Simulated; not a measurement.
## AlN (F-43m): ε∞ across the axis, mean against strain, fitted and tested on a withheld row

System: AlN (F-43m), 1 N and 1 Al in the cell. From the study “AlN (F-43m) under biaxial strain in the (111) plane”.

Method: DFT PBE, scalar-relativistic, plane waves, PAW; PAW set soft_1. Settings shared by all rows: cutoff 420 eV. Only the zone centre was solved, so an instability at another wavevector cannot show here.

Stress is positive in compression; energies are extrapolated to zero smearing, and E0 is that at rest; the axis is the normal of the plane; the edges not held and the atoms are relaxed in each cell.

Results; the value marked ? is withheld:

```csv
strain (%),"ε∞ across the axis, mean"
-4,4.4809
-3,4.5068
-2,4.5393
-1,4.5782
0,4.6234
1,4.6749
2,4.7338
3,?
4,4.8693
```

**Question.** Choose a law, fit it, and give the withheld ε∞ across the axis, mean (strain = 3 %).

**Law.** No simple law fixes how ε∞ follows the strain; it is smooth while the state stays the same, so a cubic is fitted. In symbols, ε∞ = c0 + c1 x + c2 x² + c3 x³, x in %.

**Fit.** Least squares on 8 rows gives c0 = 4.62344, c1 = 0.048568, c2 = 0.0032306 and c3 = -8.2403e-7.

```csv
strain (%),computed,fit,computed − fit
-4,4.4809,4.48091,-0.00001
-3,4.5068,4.50683,-0.00003
-2,4.5393,4.53923,0.00007
-1,4.5782,4.57810,0.00010
0,4.6234,4.62344,-0.00004
1,4.6749,4.67524,-0.00034
2,4.7338,4.73349,0.00031
4,4.8693,4.86935,-0.00005
```

At zero strain ε∞ changes by 1.05 % for each percent of strain.

**Prediction.** At strain = 3 % the law predicts 4.79820. The computed value is 4.7982, within one unit of its last digit of the prediction. The row lies between fitted rows, so this is an interpolation. The miss is of the size of the rounding of the printed values.

Measured cost of this study's runs, whether or not they are used above (PBE, AlN, 2 atoms, cutoff 420 eV), all on 4 threads of Arm Neoverse V2, shared host:

| run | k-mesh | runs | wall time |
| --- | --- | --- | --- |
| cell relaxation | 10×10×10 | 1 | 2.1 s |
| cell relaxation | 12×12×12 | 9 | 0.93 to 6.3 s each |
| DFPT phonons | 12×12×12 | 9 | 4.6 to 12 s each |

[Logs are printed without paths, hosts, clocks, repeated set-up lines and the standing remarks that a program may print on its own settings, such as how far it seeks lower states.]

[Hosts, paths, dates, database ids (printed as entryN), source tags and the programs' standing remarks are cut or masked in the printed files.]
